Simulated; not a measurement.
**V_F (0) in a 64-atom cell of BaSnF6 (R-3)**

One charge state (0) of a vacancy in BaSnF6 (R-3), run in a cell of 64 host atoms with 1 F taken out.

Program: an electronic-structure code. Level of theory: plane-wave PAW DFT, PBEsol; relaxation and single points of a defect supercell. Results are calculated unless marked as measured.

**1. The starting structure**

The cell holds 63 atoms: 8 Ba, 8 Sn and 47 F. Cell: a = 9.874 Å, b = 9.874 Å, c = 9.874 Å, α = 97.5°, β = 97.5°, γ = 97.5°. It derives from BaSnF6 (space group R-3). Nearest the centre at fractional (0.629, 0.585, 0.284): Sn50 at 1.98 Å, F51 at 2.69 Å, F55 at 2.69 Å, Ba56 at 2.79 Å, F38 at 2.79 Å, F21 at 2.79 Å, F7 at 2.82 Å, Ba49 at 2.90 Å.

Known beforehand: the electronic dielectric constant, (2.44, 2.44, 2.55), and the static one, (10.54, 10.54, 10.08), from a response run on this crystal (DFPT, PBEsol) at that run's own cell.

The cell's shortest repeat is 9.9 Å.

The total moment is held at 1 μB.

**2. Relaxation, PBEsol**

Each atom starts 0.05 Å or so off its site in a random direction. Forces are taken at one point at (¼, ¼, ¼). The electron count is odd, so at least one spin is unpaired; this run locks the moment at 1 μB.

q0_M1.relax/input.yaml reads:

```yaml
crystal:
  lattice:
    - [7.42103056, 4.28453396, 4.90544126]
    - [-7.42103056, 4.28453396, 4.90544126]
    - [0.0, -8.56906801, 4.90544117]
  atoms:
    - { symbol: Ba, position: [0.0, 0.0, 0.0] }
    - { symbol: Sn, position: [0.25, 0.25, 0.25] }
    - { symbol: F, position: [0.12931009, 0.08510927, 0.28427489] }
    - { symbol: F, position: [0.28427489, 0.12931009, 0.08510927] }
    - { symbol: F, position: [0.41489073, 0.21572511, 0.37068991] }
    - { symbol: F, position: [0.21572511, 0.37068991, 0.41489073] }
    - { symbol: F, position: [0.37068991, 0.41489073, 0.21572511] }
    - { symbol: F, position: [0.08510927, 0.28427489, 0.12931009] }
    - { symbol: Ba, position: [0.0, 0.0, 0.5] }
    - { symbol: Sn, position: [0.25, 0.25, 0.75] }
    - { symbol: F, position: [0.12931009, 0.08510927, 0.78427489] }
    - { symbol: F, position: [0.28427489, 0.12931009, 0.58510927] }
    - { symbol: F, position: [0.41489073, 0.21572511, 0.87068991] }
    - { symbol: F, position: [0.21572511, 0.37068991, 0.91489073] }
    - { symbol: F, position: [0.37068991, 0.41489073, 0.71572511] }
    - { symbol: F, position: [0.08510927, 0.28427489, 0.62931009] }
    - { symbol: Ba, position: [0.0, 0.5, 0.0] }
    - { symbol: Sn, position: [0.25, 0.75, 0.25] }
    - { symbol: F, position: [0.12931009, 0.58510927, 0.28427489] }
    - { symbol: F, position: [0.28427489, 0.62931009, 0.08510927] }
    - { symbol: F, position: [0.41489073, 0.71572511, 0.37068991] }
    - { symbol: F, position: [0.21572511, 0.87068991, 0.41489073] }
    - { symbol: F, position: [0.37068991, 0.91489073, 0.21572511] }
    - { symbol: F, position: [0.08510927, 0.78427489, 0.12931009] }
    - { symbol: Ba, position: [0.0, 0.5, 0.5] }
    - { symbol: Sn, position: [0.25, 0.75, 0.75] }
    - { symbol: F, position: [0.12931009, 0.58510927, 0.78427489] }
    - { symbol: F, position: [0.28427489, 0.62931009, 0.58510927] }
    - { symbol: F, position: [0.41489073, 0.71572511, 0.87068991] }
    - { symbol: F, position: [0.21572511, 0.87068991, 0.91489073] }
    - { symbol: F, position: [0.37068991, 0.91489073, 0.71572511] }
    - { symbol: F, position: [0.08510927, 0.78427489, 0.62931009] }
    - { symbol: Ba, position: [0.5, 0.0, 0.0] }
    - { symbol: Sn, position: [0.75, 0.25, 0.25] }
    - { symbol: F, position: [0.62931009, 0.08510927, 0.28427489] }
    - { symbol: F, position: [0.78427489, 0.12931009, 0.08510927] }
    - { symbol: F, position: [0.91489073, 0.21572511, 0.37068991] }
    - { symbol: F, position: [0.71572511, 0.37068991, 0.41489073] }
    - { symbol: F, position: [0.87068991, 0.41489073, 0.21572511] }
    - { symbol: F, position: [0.58510927, 0.28427489, 0.12931009] }
    - { symbol: Ba, position: [0.5, 0.0, 0.5] }
    - { symbol: Sn, position: [0.75, 0.25, 0.75] }
    - { symbol: F, position: [0.62931009, 0.08510927, 0.78427489] }
    - { symbol: F, position: [0.78427489, 0.12931009, 0.58510927] }
    - { symbol: F, position: [0.91489073, 0.21572511, 0.87068991] }
    - { symbol: F, position: [0.71572511, 0.37068991, 0.91489073] }
    - { symbol: F, position: [0.87068991, 0.41489073, 0.71572511] }
    - { symbol: F, position: [0.58510927, 0.28427489, 0.62931009] }
    - { symbol: Ba, position: [0.5, 0.5, 0.0] }
    - { symbol: Sn, position: [0.75, 0.75, 0.25] }
    - { symbol: F, position: [0.78427489, 0.62931009, 0.08510927] }
    - { symbol: F, position: [0.91489073, 0.71572511, 0.37068991] }
    - { symbol: F, position: [0.71572511, 0.87068991, 0.41489073] }
    - { symbol: F, position: [0.87068991, 0.91489073, 0.21572511] }
    - { symbol: F, position: [0.58510927, 0.78427489, 0.12931009] }
    - { symbol: Ba, position: [0.5, 0.5, 0.5] }
    - { symbol: Sn, position: [0.75, 0.75, 0.75] }
    - { symbol: F, position: [0.62931009, 0.58510927, 0.78427489] }
    - { symbol: F, position: [0.78427489, 0.62931009, 0.58510927] }
    - { symbol: F, position: [0.91489073, 0.71572511, 0.87068991] }
    - { symbol: F, position: [0.71572511, 0.87068991, 0.91489073] }
    - { symbol: F, position: [0.87068991, 0.91489073, 0.71572511] }
    - { symbol: F, position: [0.58510927, 0.78427489, 0.62931009] }
  host:
    repeats: [2, 2, 2]
    atoms:
      - { symbol: Ba, position: [0.0, 0.0, 0.0] }
      - { symbol: Sn, position: [0.5, 0.5, 0.5] }
      # ... 6 more atoms of the perfect host
basis:
  ecutwfc: 420
  xc_grid: 2
hamiltonian:
  xc: pbesol
kpoints:
  mp_grid: { grid: [1, 1, 1], shift: [0.25, 0.25, 0.25] }
magnetization:
  spin_polarized: true
  initial_magnetization: 1
  spin_locking: { lock_magnetization: hard }
scf:
  occupations: { method: fixed }
  max_iter: 100
output:
  forces: true
  charged_corrections:
    epsilon: [2.44, 2.44, 2.55]
    static_epsilon: [10.54, 10.54, 10.08]
    defect_position: [0.62931, 0.585109, 0.284275]
relax:
  f_tol: 0.02
  max_steps: 80
  random_displacement: { amplitude: 0.05, seed: 8389 }
checkpoint:
  write: "../q0_M1.relax.run"
  compress: false
  write_wavefunctions: true
  write_every: 100000
```

The run is started by

```bash
$ dft run input.yaml --threads 4 --pin off --max-ram 7536MiB --backend cpu --events-out ev --progress --plain --runs-dir out
```

Numbers of over 12 decimals in the logs are rounded to 6 here.

Output:

```text
[... repeated set-up lines and file paths are left out, and long positions are rounded to six places ...]
Engine: dft, aarch64-unknown-linux-gnu
Pseudopotentials: kind: paw
Pseudopotential: Ba, paw, valence charge 10, recommended cutoff 420 eV (normal), Ba.paw
Pseudopotential: Sn, paw, valence charge 14, recommended cutoff 420 eV (normal), Sn.paw
Pseudopotential: F, paw, valence charge 7, recommended cutoff 420 eV (normal), F.paw
Functional definition: PBEsol
  exchange = pbesol_x
  correlation = pbesol_c
Crystal: 63 atoms, lattice volume = 935.830 Å³
Basis set: ecut = 420 eV, 18341 PW (Γ), exchange–correlation on 144×144×144 points (8 copies of the dense FFT grid, shifted against one another)
Bands: 324, of which v1, the nominal top of the filled ones, is band 261 counted from 1 (260 counted from 0)
Symmetry: 1 space group operations
k-points: 1
Non-local potential: Ba, projectors of the file, l = 0: 3, l = 1: 2, l = 2: 2, l = 3: 2
Non-local potential: Sn, projectors of the file, l = 0: 2, l = 1: 2, l = 2: 2, l = 3: 2
Non-local potential: F, projectors of the file, l = 0: 2, l = 1: 2, l = 2: 1
PAW form: soft (Blöchl's): semilocal exchange-correlation on the pseudo side does not see the compensation charge
PAW frozen core: Ba, regenerated for the run's functional, and the local potential with it (the file was generated under x = pbe(κ = 0.804, μ = 0.219515), c = pbe(β = 0.066725))
PAW frozen core: Sn, regenerated for the run's functional, and the local potential with it (the file was generated under x = pbe(κ = 0.804, μ = 0.219515), c = pbe(β = 0.066725))
PAW frozen core: F, regenerated for the run's functional, and the local potential with it (the file was generated under x = pbe(κ = 0.804, μ = 0.219515), c = pbe(β = 0.066725))
PAW one-centre angular grid: Ba, 194 points (default); XC on 64 Gauss nodes
PAW one-centre angular grid: Sn, 590 points (default); XC on 64 Gauss nodes
PAW one-centre angular grid: F, 110 points (default); XC on 64 Gauss nodes
Initial density: superposition of atomic densities (chi_scale 0.1, normalization cell, long waves kept (reshape's long-wave potential 0.22 eV rms))
Starting moments: Σ|m| = 1 μB on 63 of 63 sites
Initial wavefunctions: pseudopotential atomic-orbital guess
Functional: x = pbesol(κ = 0.804, μ = 0.123457), c = pbesol(β = 0.046)
SCF iter   1: F=—  HF=-132216.348432 eV  |F-HF|=—  |Δ(HF+E_count)|=         —  Δρ=5.50e-2 (↑5.49e-2 ↓5.50e-2)  dr2=9.95e1  dr2_m=1.61e-1  M=1.000 μB ∫|m|=1.086 μB  β_m=0.30  ethr=3.10e-3  ⟨swp⟩=7.0  Hψ=2470  notcnv=0  defer=119
preconditioner: auto → Resta (q_TF=auto, 2.475 Å⁻¹)  ε∞=3.7  [insulator: Δε(μ)=1.686 eV  Ē_g=16.556 eV  n_scr=224 (ndim 8)  ℏωp=27.3 eV  f_vac=0.002  ε∞_Penn≈3.7]
spin=Collinear: Resta preconditioning applied to the charge; magnetization (m = ρ↑ − ρ↓) channel mixes plain (no charge-response kernel on spin).
SCF iter   2: F=—  HF=-132193.316419 eV  |F-HF|=—  |Δ(HF+E_count)|=    2.30e1  Δρ=2.53e-2 (↑2.50e-2 ↓2.53e-2)  dr2=2.92e1  dr2_m=8.61e-2  M=1.000 μB ∫|m|=1.081 μB  β_m=0.43  ethr=3.10e-3  ⟨swp⟩=4.0  Hψ=1219  notcnv=0  defer=118
SCF iter   3: F=—  HF=-132183.650364 eV  |F-HF|=—  |Δ(HF+E_count)|=    9.67e0  Δρ=9.86e-3 (↑9.62e-3 ↓9.86e-3)  dr2=6.48e0  dr2_m=1.61e-2  M=1.000 μB ∫|m|=1.068 μB  β_m=0.62  ethr=3.10e-3  ⟨swp⟩=3.0  Hψ=1136  notcnv=0  defer=120
SCF iter   4: F=—  HF=-132180.693545 eV  |F-HF|=—  |Δ(HF+E_count)|=    2.96e0  Δρ=2.63e-3 (↑2.58e-3 ↓2.63e-3)  dr2=2.86e-1  dr2_m=2.71e-4  M=1.000 μB ∫|m|=1.061 μB  β_m=0.78  ethr=1.24e-3  ⟨swp⟩=3.0  Hψ=1166  notcnv=0  defer=121
SCF iter   5: F=—  HF=-132180.715753 eV  |F-HF|=—  |Δ(HF+E_count)|=   2.22e-2  Δρ=2.01e-3 (↑1.97e-3 ↓2.01e-3)  dr2=9.66e-2  dr2_m=8.93e-5  M=1.000 μB ∫|m|=1.058 μB  β_m=0.71  ethr=5.48e-5  ⟨swp⟩=3.0  Hψ=1065  notcnv=0  defer=123
SCF iter   6: F=—  HF=-132180.703116 eV  |F-HF|=—  |Δ(HF+E_count)|=   1.26e-2  Δρ=5.08e-4 (↑4.87e-4 ↓5.08e-4)  dr2=7.21e-3  dr2_m=9.90e-6  M=1.000 μB ∫|m|=1.058 μB  β_m=0.71  ethr=1.85e-5  ⟨swp⟩=3.0  Hψ=1050  notcnv=0  defer=123
SCF iter   7: F=—  HF=-132180.705699 eV  |F-HF|=—  |Δ(HF+E_count)|=   2.58e-3  Δρ=1.30e-4 (↑1.29e-4 ↓1.30e-4)  dr2=5.54e-4  dr2_m=7.10e-7  M=1.000 μB ∫|m|=1.057 μB  β_m=0.82  ethr=1.38e-6  ⟨swp⟩=2.0  Hψ=1121  notcnv=0  defer=123
SCF iter   8: F=—  HF=-132180.706415 eV  |F-HF|=—  |Δ(HF+E_count)|=   7.16e-4  Δρ=1.09e-4 (↑1.07e-4 ↓1.09e-4)  dr2=2.60e-4  dr2_m=3.36e-7  M=1.000 μB ∫|m|=1.057 μB  β_m=0.68  ethr=1.06e-7  ⟨swp⟩=2.0  Hψ=1043  notcnv=0  defer=123
SCF iter   9: F=-132180.706400 eV  HF=-132180.706392 eV  |F-HF|=7.87e-6  |Δ(HF+E_count)|=   2.25e-5  Δρ=1.50e-5 (↑1.48e-5 ↓1.50e-5)  dr2=7.59e-6  dr2_m=1.21e-8  M=1.000 μB ∫|m|=1.057 μB  ethr=1.92e-9  ⟨swp⟩=3.5  Hψ=2501  notcnv=0
SCF 1 converged in 9 iterations: F = -132180.706400 eV  dr2 = 7.59e-6
  greatest PAW one-centre occupation: 0.998 electrons in one spin orbital (limit 2), on the Sn atom at site 41 (counted from 0), in its partial waves of l = 2
relax step   1: F+E_penalty+E_count = -132180.70640020 eV  Δ(F+E_penalty+E_count) = +0.000e0 eV  max|allowed force component| = 1.917e0 eV/Å  Δτ_max = 0.0000 Å  (9 SCF iters, dr2 threshold 1.00e-5 eV, accepted)
[... the SCF cycles and remarks between the steps are left out from here to the last step ...]
relax step   2: F+E_penalty+E_count = -132181.52324023 eV  Δ(F+E_penalty+E_count) = -8.168e-1 eV  max|allowed force component| = 8.018e-1 eV/Å  Δτ_max = 0.1950 Å  (6 SCF iters, dr2 threshold 1.00e-4 eV, accepted)
relax step   3: F+E_penalty+E_count = -132181.75687453 eV  Δ(F+E_penalty+E_count) = -2.336e-1 eV  max|allowed force component| = 1.099e-1 eV/Å  Δτ_max = 0.1113 Å  (7 SCF iters, dr2 threshold 4.02e-5 eV, accepted)
relax step   4: F+E_penalty+E_count = -132181.77143790 eV  Δ(F+E_penalty+E_count) = -1.456e-2 eV  max|allowed force component| = 7.200e-2 eV/Å  Δτ_max = 0.0731 Å  (8 SCF iters, dr2 threshold 7.55e-7 eV, accepted)
SCF iter   1: F=—  HF=-132181.780190 eV  |F-HF|=—  |Δ(HF+E_count)|=         —  Δρ=1.17e-3 (↑1.07e-3 ↓1.17e-3)  dr2=1.88e-2  dr2_m=4.12e-4  M=1.000 μB ∫|m|=1.074 μB  β_m=0.30  ethr=3.69e-5  ⟨swp⟩=5.0  Hψ=1373  notcnv=0  defer=123
SCF iter   2: F=—  HF=-132181.776398 eV  |F-HF|=—  |Δ(HF+E_count)|=   3.79e-3  Δρ=7.72e-4 (↑7.02e-4 ↓7.72e-4)  dr2=7.77e-3  dr2_m=2.08e-4  M=1.000 μB ∫|m|=1.074 μB  β_m=0.56  ethr=3.60e-6  ⟨swp⟩=2.0  Hψ=940  notcnv=0  defer=123
SCF iter   3: F=—  HF=-132181.774404 eV  |F-HF|=—  |Δ(HF+E_count)|=   1.99e-3  Δρ=1.13e-4 (↑9.98e-5 ↓1.13e-4)  dr2=2.10e-4  dr2_m=6.41e-6  M=1.000 μB ∫|m|=1.074 μB  β_m=0.60  ethr=1.49e-6  ⟨swp⟩=2.5  Hψ=1046  notcnv=0  defer=123
SCF iter   4: F=—  HF=-132181.774425 eV  |F-HF|=—  |Δ(HF+E_count)|=   2.10e-5  Δρ=4.49e-5 (↑4.36e-5 ↓4.49e-5)  dr2=4.50e-5  dr2_m=8.10e-7  M=1.000 μB ∫|m|=1.075 μB  β_m=0.66  ethr=4.04e-8  ⟨swp⟩=2.5  Hψ=953  notcnv=0  defer=112
SCF iter   5: F=—  HF=-132181.774815 eV  |F-HF|=—  |Δ(HF+E_count)|=   3.90e-4  Δρ=1.08e-5 (↑1.06e-5 ↓1.08e-5)  dr2=3.96e-6  dr2_m=1.93e-8  M=1.000 μB ∫|m|=1.075 μB  β_m=0.73  ethr=8.63e-9  ⟨swp⟩=2.0  Hψ=1021  notcnv=0  defer=112
SCF iter   6: F=—  HF=-132181.774816 eV  |F-HF|=—  |Δ(HF+E_count)|=   5.91e-7  Δρ=6.19e-6 (↑5.30e-6 ↓6.19e-6)  dr2=7.97e-7  dr2_m=6.41e-9  M=1.000 μB ∫|m|=1.075 μB  β_m=0.69  ethr=7.60e-10  ⟨swp⟩=2.0  Hψ=989  notcnv=0  defer=112
SCF iter   7: F=—  HF=-132181.774816 eV  |F-HF|=—  |Δ(HF+E_count)|=   6.97e-8  Δρ=2.43e-6 (↑2.34e-6 ↓2.43e-6)  dr2=1.31e-7  dr2_m=1.11e-9  M=1.000 μB ∫|m|=1.075 μB  β_m=0.74  ethr=1.53e-10  ⟨swp⟩=2.0  Hψ=991  notcnv=0  defer=112
SCF iter   8: F=-132181.774816 eV  HF=-132181.774816 eV  |F-HF|=6.34e-9  |Δ(HF+E_count)|=   6.64e-8  Δρ=6.32e-7 (↑5.88e-7 ↓6.32e-7)  dr2=1.30e-8  dr2_m=1.10e-10  M=1.000 μB ∫|m|=1.075 μB  ethr=1.92e-11  ⟨swp⟩=4.0  Hψ=1857  notcnv=0
SCF 5 converged in 8 iterations: F = -132181.774816 eV  dr2 = 1.30e-8
relax step   5: F+E_penalty+E_count = -132181.77481615 eV  Δ(F+E_penalty+E_count) = -3.378e-3 eV  max|allowed force component| = 1.603e-2 eV/Å  Δτ_max = 0.0205 Å  (8 SCF iters, accepted)
NSCF: frozen V_eff on 1 k-points
the band table was solved once a step of the walk had ended and its energy, with any forces and stress, was formed, with the checks that follow a solve (2948 applications of the Hamiltonian). They found nothing against the state; [...]
SCF converged after 8 iterations
Stability checked in part: among states of this total moment the steps that led to this state did not find it unstable. No probe was made; neither looks for a lower state of another moment (fixed_total_moment; see scf.lower_state_search)
Magnetization: 1.0000 μB (261.0000 up, 260.0000 down)
Absolute magnetization: 1.0480 μB (∫|ρ↑−ρ↓|, with the PAW one-centre terms)
Spin contamination: 0.0013 ħ² per cell (⟨S²⟩ above its minimum at these occupations)
Per-site moments (μB) at R_I (Å): [(0.000145193, 1.136356), (4.8602608277827874e-5, 0.814884), (7.877660428744534e-5, 0.822073), [... 60 left out ...]
Free energy (F): -132181.774816 eV
Harris-Foulkes:  -132181.774816 eV  (|F-HF|=6.34e-9)
Internal energy: -132181.774816 eV  (E = F + TS)
E sigma→0 (E₀):  -132181.774816 eV
Fermi energy:    6.533018 (↑ 6.533018, ↓ 3.402902) eV
--- Per-component energies (eV) ---
  E_band       = -2804.788452
  E_kinetic    = 12545.001653
  E_local      = -39933.688428  (includes V_loc(G=0)·N_el)
  E_nonlocal   = 3713.032148
  E_hartree    = 16921.722715
  E_xc         = -8036.061785
  E_vxc        = -6596.358810  (∫ρ·V_xc dr)
  E_paw        = -82842.342973  (= ΣΔE_a)
  E_vpaw       = -6376.314060  (= ΣTr[D̂ρ^β])
  E_aug_tail   = 0.095201  (compensation charges beyond the density's cutoff)
  E_ewald      = -34555.018334
  E_core_change = 5.484987  (= ΣΔE_core)
  E_smearing   = -0.000000  (= −TS)
  E_closure    = 0.000000  (closes the sum)
  Σ components = -132181.774816   (vs F -132181.774816, Δ=0.00e0)
--- Forces (eV/Å), atoms counted from 1 ---
  atom   1  Ba     0.00004278    -0.00163145    -0.00074419
  atom   2  Sn     0.00063005    -0.00121228    -0.00224141
  [... 4 atoms left out ...]
  atom   7  F      0.00279940     0.00266519     0.00357244
  [... 13 atoms left out ...]
  atom  21  F      0.00075066    -0.00237288    -0.00034001
  [... 16 atoms left out ...]
  atom  38  F      0.00025566     0.00302050    -0.00407865
  [... 10 atoms left out ...]
  atom  49  Ba     0.00802344    -0.00379294    -0.00210315
  atom  50  Sn     0.01603471     0.01162057     0.01320980
  atom  51  F     -0.00502116    -0.00719073     0.00110953
  atom  52  F      0.00232179     0.00357245    -0.00464123
  atom  53  F     -0.00045074    -0.00208940     0.00602997
  [... 1 atom left out ...]
  atom  55  F      0.00520477     0.00302424    -0.00430096
  atom  56  Ba    -0.00325888     0.00245048    -0.00126100
  [... 7 atoms left out ...]
  max |Σ_I F_I| component: 2.82e-5 eV/Å
--- Band table (eV) ---
  k-point 0 ↑: bands = ["-19.7979", "-19.7169", "-19.6947", "-19.6919", [... 316 left out ...] "14.6849", "14.7576", "14.8248", "14.9806"]
  k-point 0 ↓: bands = ["-19.7964", "-19.7162", "-19.6932", "-19.6910", [... 316 left out ...] "14.6931", "14.7716", "14.8845", "15.0046"]
--- Relaxed structure (5 steps of the walk, 5 accepted, 0 SCFs on fresh bases) ---
  F+E_penalty+E_count = -132181.77481615 eV   max|allowed force component| = 1.603e-2 eV/Å
  atoms:
    - { symbol: Ba, position: [-0.002806, -0.003065, 0.004452] }
    - { symbol: Sn, position: [0.251286, 0.251757, 0.249999] }
    [... 4 atoms left out ...]
    - { symbol: F, position: [0.377126, 0.416296, 0.220143] }
    [... 13 atoms left out ...]
    - { symbol: F, position: [0.423981, 0.703084, 0.361343] }
    [... 16 atoms left out ...]
    - { symbol: F, position: [0.705243, 0.387820, 0.401311] }
    [... 10 atoms left out ...]
    - { symbol: Ba, position: [0.497362, 0.501046, -0.011965] }
    - { symbol: Sn, position: [0.744609, 0.741130, 0.257583] }
    - { symbol: F, position: [0.775964, 0.617544, 0.082307] }
    - { symbol: F, position: [0.927359, 0.722171, 0.377171] }
    - { symbol: F, position: [0.720260, 0.884457, 0.420955] }
    [... 1 atom left out ...]
    - { symbol: F, position: [0.575236, 0.773489, 0.126045] }
    - { symbol: Ba, position: [0.491112, 0.495031, 0.510439] }
    [... 7 atoms left out ...]
```

Elapsed: 2.6 min, on 4 threads of Arm Neoverse V2, shared host; peak memory 3.4 GiB.

The steps of the relaxation:

```
step  energy less that of the first step (eV)  largest force component (eV/Å)
   1                                   0.0000                          1.9174
   2                                  -0.8168                          0.8018
   3                                  -1.0505                          0.1099
   4                                  -1.0650                          0.0720
   5                                  -1.0684                          0.0160
```

The atoms that moved most (Å, from the sites as typed, ahead of the random displacement, the mean shift of all atoms taken out):

| atom | dx | dy | dz | length |
| --- | --- | --- | --- | --- |
| F38 | -0.200 | 0.144 | -0.029 | 0.248 |
| F21 | 0.166 | 0.064 | -0.058 | 0.187 |
| Ba56 | -0.024 | -0.150 | -0.012 | 0.152 |
| F53 | -0.064 | 0.026 | 0.124 | 0.142 |
| F52 | 0.049 | 0.025 | 0.129 | 0.141 |
| F22 | 0.130 | 0.005 | 0.047 | 0.139 |
| Sn50 | 0.031 | -0.127 | -0.028 | 0.134 |
| F55 | 0.011 | -0.061 | -0.112 | 0.129 |

The largest force component ends at 0.0160 eV/Å, within the tolerance of 0.02 eV/Å. The energy fell by 1.07 eV, counted from the randomly displaced start.

Neighbours of the ideal centre at the end:

```csv
atom,distance (Å)
Sn50,1.862
F38,2.536
F21,2.613
F51,2.640
F55,2.642
F7,2.760
Ba56,2.938
Ba49,3.007
F52,3.046
F53,3.054
```

(Part 1 of 2 ends here.)

[Logs are printed without paths, hosts, clocks, repeated set-up lines and the standing remarks that a program may print on its own settings, such as how far it seeks lower states.]

[Hosts, paths, dates, database ids (printed as entryN), source tags and the programs' standing remarks are cut or masked in the printed files.]

[A defect's name tells the site on which it was built; relaxed atoms can leave that site.]

[For some hosts the program warned that the k-mesh of the response run may be too coarse for force constants and the static dielectric constant; such warnings are not shown here.]
